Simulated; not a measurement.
# The substitutional impurity Lu_Al in AlN (F-43m) at charge +1, part 2 of 2

Aim: the structure, spin and electronic states of Lu_Al in AlN (F-43m) with charge +1. The model is a cell of 54 host atoms with 1 Al taken out and 1 Lu put in.

Plane-wave PAW DFT, r2SCAN; relaxation and single points of a defect supercell at fixed charge in a uniform background.

So far: The structure; Relaxation, r2SCAN.

## Step 3: Single point on the relaxed structure

Level of this step: plane-wave PAW DFT, r2SCAN; single point of a charged defect supercell on the structure relaxed with r2SCAN; PAW set soft_1.

The relaxed structure is kept and the sampling changed to a 2×2×2 shifted mesh. This run also reports how far each state near the gap is spread, and the spin density at the nuclei.

The sampling is now a 2×2×2 shifted mesh.

Input file qp1_M1.point/input.yaml:

```yaml
crystal:
  checkpoint: "../qp1_M1.relax.run"
  host: checkpoint
total_charge: 1
basis:
  ecutwfc: 500
  xc_grid: 2
hamiltonian:
  xc: r2scan
  pseudopotentials: { kind: paw, paw: { folder: soft_1 } }
kpoints:
  mp_grid: { grid: [2, 2, 2], shift: [0.5, 0.5, 0.5] }
magnetization:
  spin_polarized: true
  initial_magnetization: 1
  spin_locking: { lock_magnetization: hard }
scf:
  occupations: { method: fermi_dirac, width: 0.01 }
  max_iter: 100
output:
  forces: true
  eigenvalues: true
  charged_corrections:
    epsilon: 4.64
    static_epsilon: 8.51
    defect_position: [0.333333, 0.666667, 0.666667]
  eigenstates: { localisation: true }
  populations: true
  efg: {}
checkpoint:
  read: "../qp1_M1.relax.run"
  write: "../qp1_M1.point.run"
  compress: false
  write_wavefunctions: false
  write_every: 100000
```

Command:

```
$ dft run input.yaml --threads 4 --pin off --max-ram 7536MiB --backend cpu --events-out ev --progress --plain --runs-dir out
```

Numbers of over 12 decimals in the logs are rounded to 6 here.

Log:

```text
[...]
crystal.checkpoint: the structure is that of <dir>, a `relax` run, at its step 8: its result, under r2scan at a charge of 1 e; 54 atoms read, 0 with a starting moment; crystal.structure_sha256 for this input is
Lu: projections on atomic orbitals take those of the free atom [Kr 4d10] 4f14 5s2 5p6 5d1 6s2, of charge +0.00 (hamiltonian.pseudopotentials.projection_atoms); the dataset's partial waves leave at most 4.6e-5 of an orbital's norm unspanned inside its sphere
Lu: output.efg is read without spin–orbit coupling, which moves field gradients at and beside such atoms by some per cent and up to a factor of two; PAW files take it under magnetization.noncollinear and magnetization.spin_orbit
[...]
Crystal: 54 atoms, lattice volume = 563.102 Å³
Basis set: ecut = 500 eV, 14331 PW (Γ), exchange–correlation on 144×144×144 points (8 copies of the dense FFT grid, shifted against one another)
Bands: 173, of which v1, the nominal top of the filled ones, is band 119 counted from 1 (118 counted from 0)
Symmetry: 1 space group operations
[...]
k-points: 4 of 8 (time reversal used)
[...]
Stability of the state it starts from, as read at its close in the collinear treatment: not read, because the mixer in use, unlike msr1, does not test its closes by its own steps (another_mixer); its run was given moments
Starting moments: Σ|m| = 1 μB on 54 of 54 sites; this step starts from the density that it was given
[...]
SCF iter  12: F=-39277.810165 eV  HF=-39277.810165 eV  |F-HF|=2.16e-9  |Δ(HF+E_count)|=   3.27e-9  Δρ=9.56e-7 (↑8.63e-7 ↓9.56e-7)  dr2=1.11e-8  dr2_τ=1.53e-10  dr2_m=1.36e-10  M=1.000 μB ∫|m|=1.133 μB  ethr=9.59e-12  ⟨swp⟩=2.6  Hψ=2445  notcnv=0
SCF 1 converged in 12 iterations: F = -39277.810165 eV  dr2 = 1.11e-8
[...]
this state was not tested for a lower state beside it, because the mixer in use, unlike msr1, does not test its closes by its own steps (another_mixer; see scf.mixing.algorithm and scf.lower_state_search)
SCF converged after 12 iterations
Magnetization: 1.0000 μB (119.0000 up, 118.0000 down)
Absolute magnetization: 1.1356 μB (∫|ρ↑−ρ↓|, with the PAW one-centre terms)
[...]
Per-site moments (μB) at R_I (Å): [(-1.774691105899537e-5, 0.779980), (0.000334483, 0.777586), (1.920964568704753e-6, 0.778117), [... 51 left out ...]
Free energy (F): -39277.810165 eV
[...]
Internal energy: -39277.810164 eV  (E = F + TS)
E sigma→0 (E₀):  -39277.810165 eV
Entropy (-TS):   -0.000001 eV (-0.000 meV/atom)
Fermi energy:    7.423778 (↑ 9.313927, ↓ 7.423778) eV
[...]
--- Forces (eV/Å), atoms counted from 1 ---
  atom   1  Al     0.04278247     0.04637841     0.04478285
  atom   2  N     -0.03881707    -0.04976896    -0.04496943
  [... 2 atoms left out ...]
  atom   5  Al     0.04613438     0.04024576     0.02216618
  [... 7 atoms left out ...]
  atom  13  Al     0.05606595     0.06097239     0.01729377
  [... 4 atoms left out ...]
  atom  18  N     -0.05509387    -0.16921088     0.00159640
  [... 4 atoms left out ...]
  atom  23  Al     0.08357860    -0.00684966     0.07308820
  [... 6 atoms left out ...]
  atom  30  N     -0.20746259    -0.15426768     0.11080645
  atom  31  Al     0.07192441     0.08100141    -0.00489764
  [... 2 atoms left out ...]
  atom  34  N     -0.06028333     0.05327300    -0.14460271
  atom  35  Lu     0.20923851     0.13463824     0.06382428
  atom  36  N     -0.00939041    -0.02023956    -0.04818561
  [... 16 atoms left out ...]
  atom  53  Al    -0.02405208     0.07882169     0.06174830
  [... 1 atom left out ...]
  max |Σ_I F_I| component: 2.07e-2 eV/Å
--- PAW observables at the nuclei: V_zz in 10²¹ V/m², potentials from the cell's mean, atoms counted from 1 ---
  [... 8 lines on atoms farther from the defect left out ...]
  atom   5  Al V_zz =    -0.689481   η = 0.3285   by run symmetry: allowed
            electrostatic potential = -1231.576640 V   contact ρ = 10108.153009 e/Å³   contact ρ_s (e/Å³): all electrons -0.013082, valence -0.013222
  [... 14 lines on atoms farther from the defect left out ...]
  atom  13  Al V_zz =    -0.648815   η = 0.2464   by run symmetry: allowed
[...]
atom  18  N  V_zz =    -1.852882   η = 0.0450   by run symmetry: allowed
[...]
atom  23  Al V_zz =    -0.534748   η = 0.5146   by run symmetry: allowed
[...]
atom  30  N  V_zz =    -1.652816   η = 0.0611   by run symmetry: allowed
[...]
atom  31  Al V_zz =    -0.621266   η = 0.6367   by run symmetry: allowed
[...]
atom  34  N  V_zz =    +5.422997   η = 0.0409   by run symmetry: allowed
[...]
atom  35  Lu V_zz =    +8.911892   η = 0.6063   by run symmetry: allowed
[...]
atom  36  N  V_zz =    -1.627392   η = 0.0890   by run symmetry: allowed
[...]
atom  53  Al V_zz =    -0.552491   η = 0.5517   by run symmetry: allowed
[...]
--- Charged-cell corrections in eV (Makov–Payne, q = +1.000 e, ε = 4.640 of the electrons, 8.510 with the ions) ---
[...]
E_corr1          = +0.542727  (monopole, q²α_M/2εL)
  F Makov-Payne    = n/a  (the rows are of the electrons' constant alone; dft place-levels tells what screens the charge)
[...]
--- Band table (eV; the first three rows and the last of 8) ---
[...]
[... further k-points left out ...]
--- Löwdin populations: 54 sites ---
  site symbol       q [e]    m [muB]
     0     Al      1.8777    -0.0002
     1      N      6.0382     0.0005
  [... 2 atoms left out ...]
     4     Al      1.8771    -0.0011
  [... 7 atoms left out ...]
    12     Al      1.8765    -0.0014
  [... 4 atoms left out ...]
    17      N      5.9316     0.0461
  [... 4 atoms left out ...]
    22     Al      1.8765    -0.0012
  [... 6 atoms left out ...]
    29      N      5.9217     0.0819
    30     Al      1.8766    -0.0014
  [... 2 atoms left out ...]
    33      N      5.7739     0.5140
    34     Lu     24.1765     0.0561
    35      N      5.9365     0.0415
  [... 16 atoms left out ...]
    52     Al      1.8762    -0.0012
  [... 1 atom left out ...]
  spilling = 0.007107 (of n_electrons = 237.000000)
```

Elapsed: 64 s, on 4 threads of Intel Xeon Platinum 8488C (Sapphire Rapids), shared host; peak memory 3.2 GiB.

In the SCF lines HF is the Harris–Foulkes energy and dr2 the Hartree energy of the density residual, in eV; the loop may stop once dr2 is under the threshold and the program's other checks hold. Hψ counts applications of the Hamiltonian.

Under r2SCAN at a 2×2×2 shifted mesh the largest force component on this structure is 0.21 eV/Å, so it isn't at rest in these settings.

From eigenstates.tsv, first k-point; energies on the run's zero. The participation number counts the atoms that a state is spread over, of 54; bands count from 0.

| spin | band | energy (eV) | occupation | participation | largest share on | share |
| --- | --- | --- | --- | --- | --- | --- |
| down | 112 | 6.878 | 1.00 | 29.5 | N28 | 0.07 |
| down | 113 | 6.892 | 1.00 | 30.1 | N12 | 0.08 |
| down | 114 | 6.986 | 1.00 | 7.7 | N36 | 0.32 |
| down | 115 | 7.075 | 1.00 | 24.9 | N30 | 0.10 |
| down | 116 | 7.124 | 1.00 | 27.9 | N6 | 0.06 |
| down | 117 | 7.186 | 1.00 | 17.1 | N30 | 0.13 |
| down | 118 | 7.656 | 0.00 | 5.1 | N34 | 0.40 |
| down | 119 | 12.134 | 0.00 | 37.3 | Lu35 | 0.09 |
| down | 120 | 12.269 | 0.00 | 41.9 | Lu35 | 0.08 |
| down | 121 | 12.290 | 0.00 | 43.2 | Lu35 | 0.07 |
| down | 122 | 12.500 | 0.00 | 52.8 | Lu35 | 0.03 |
| up | 113 | 6.856 | 1.00 | 27.7 | N16 | 0.08 |
| up | 114 | 6.884 | 1.00 | 20.9 | N36 | 0.16 |
| up | 115 | 6.953 | 1.00 | 20.7 | N18 | 0.13 |
| up | 116 | 7.014 | 1.00 | 15.5 | N30 | 0.19 |
| up | 117 | 7.125 | 1.00 | 28.4 | N38 | 0.06 |
| up | 118 | 7.137 | 1.00 | 29.4 | N30 | 0.06 |
| up | 119 | 12.118 | 0.00 | 36.6 | Lu35 | 0.10 |
| up | 120 | 12.254 | 0.00 | 41.3 | Lu35 | 0.08 |
| up | 121 | 12.275 | 0.00 | 42.2 | Lu35 | 0.08 |
| up | 122 | 12.472 | 0.00 | 52.6 | Lu35 | 0.03 |
| up | 123 | 12.828 | 0.00 | 34.1 | Lu35 | 0.11 |

Under r2SCAN at the first k-point of a 2×2×2 shifted mesh, the highest filled state is spin down, spread over 17 of 54 atoms, and the lowest empty one, 0.47 eV above it, is spin down, spread over 5 of 54 atoms.

Valence electrons by atom (Löwdin), nearest atoms first, with the excess over far atoms of the same element, which can also hold differences between inequivalent host sites (the log counts sites from 0):

| atom | distance from the centre (Å) | electrons | excess |
| --- | --- | --- | --- |
| Lu35 | 0.15 | 24.177 | - |
| N36 | 2.02 | 5.937 | -0.100 |
| N18 | 2.03 | 5.932 | -0.105 |
| N30 | 2.08 | 5.922 | -0.115 |
| N34 | 2.27 | 5.774 | -0.262 |
| Al31 | 3.09 | 1.877 | 0.003 |
| Al13 | 3.11 | 1.876 | 0.003 |
| Al23 | 3.12 | 1.877 | 0.003 |

The largest moments in the atoms' spheres: N34 0.38, N20 0.08, N30 0.06, N50 0.06, N32 0.06, Lu35 0.04 μB.

Contact couplings A = (2/3) μ0 ge μB gN μN ρs / (2S h), for each element's most abundant magnetic isotope:

| atom | isotope | distance from the centre (Å) | contact spin density (e/Å³) | A (MHz) |
| --- | --- | --- | --- | --- |
| N34 | 14N | 2.27 | 0.580 | 27.8 |
| Lu35 | 175Lu | 0.15 | 0.346 | 26.2 |
| Al21 | 27Al | 3.20 | -0.132 | -22.8 |
| Al51 | 27Al | 3.20 | -0.126 | -21.7 |
| Al33 | 27Al | 3.20 | -0.125 | -21.5 |
| Al37 | 27Al | 5.35 | -0.0339 | -5.8 |
| Al19 | 27Al | 5.34 | -0.0330 | -5.7 |
| Al49 | 27Al | 5.34 | -0.0267 | -4.6 |
| Al25 | 27Al | 3.12 | -0.0262 | -4.5 |
| Al29 | 27Al | 3.14 | -0.0231 | -4.0 |

From the caveats of place-levels on the r2SCAN run of this state at a 2×2×2 shifted mesh, each cut to its opening words:

- charge +1 (1 μB): it parts from the run at its places by a charge that spreads by about 2.1 Å along one vector (1.3 Å or more is wide), by its potential at epsilon 4.64, taken [...]
- charge +1 (1 μB): flagged: stability check not made

## Step 4: Summary of results

```json
{
  "charge": "+1",
  "total moment": "1.00 μB, locked in the input",
  "energy gained in the first finished relaxation of this state as set up": "3.89 eV, from the randomly displaced start",
  "largest displacement from the ideal sites": "0.38 Å",
  "neighbours of Lu35": "N 2.09, N 2.09, N 2.10, N 2.14, Al 3.07, Al 3.08, Al 3.10, Al 3.11, Al 3.11, Al 3.11 Å",
  "move of Lu35 off its site": "0.15 Å",
  "highest filled state at the first k-point": "spin down, spread over 17 of 54 atoms",
  "lowest empty state at the first k-point": "0.47 eV above it, spin down, spread over 5 of 54 atoms",
  "largest moment in an atom's sphere": "0.38 μB on N34"
}
```

At charge +1 the cell relaxes by 3.89 eV from its start (a figure that depends in part on that start) in its first finished relaxation; after the last one (r2SCAN) atoms stand up to 0.38 Å from the ideal sites; at the first k-point the highest filled state is spread over 17 of 54 atoms and the lowest empty one lies 0.47 eV above it. place-levels (r2SCAN) holds charge +1 at 1 μB, and puts (+1/0) at -0.05 eV above the valence top, with a gap of 3.92 eV. The energy fell by 3.892 eV from the randomly displaced start; against the sites as typed, N34 ends farthest off, by 0.38 Å, once the mean shift is taken out. Against a neutral run at the same places, place-levels reads the difference in charge as wide (2.06 Å where it is widest against the cell, wide from 1.31 Å); the carrier so read can be that of either run. Keep in mind: r2SCAN makes the gap too small and tends to spread out bound carriers; spin–orbit coupling, which can matter with heavy atoms, is left out; force components of up to 0.21 eV/Å remain in a run at the final settings.

[Logs are printed without paths, hosts, clocks, repeated set-up lines and the standing remarks that a program may print on its own settings, such as how far it seeks lower states.]

[Hosts, paths, dates, database ids (printed as entryN), source tags and the programs' standing remarks are cut or masked in the printed files.]

[A defect's name tells the site on which it was built; relaxed atoms can leave that site.]

[For some hosts the program warned that the k-mesh of the response run may be too coarse for force constants and the static dielectric constant; such warnings are not shown here.]
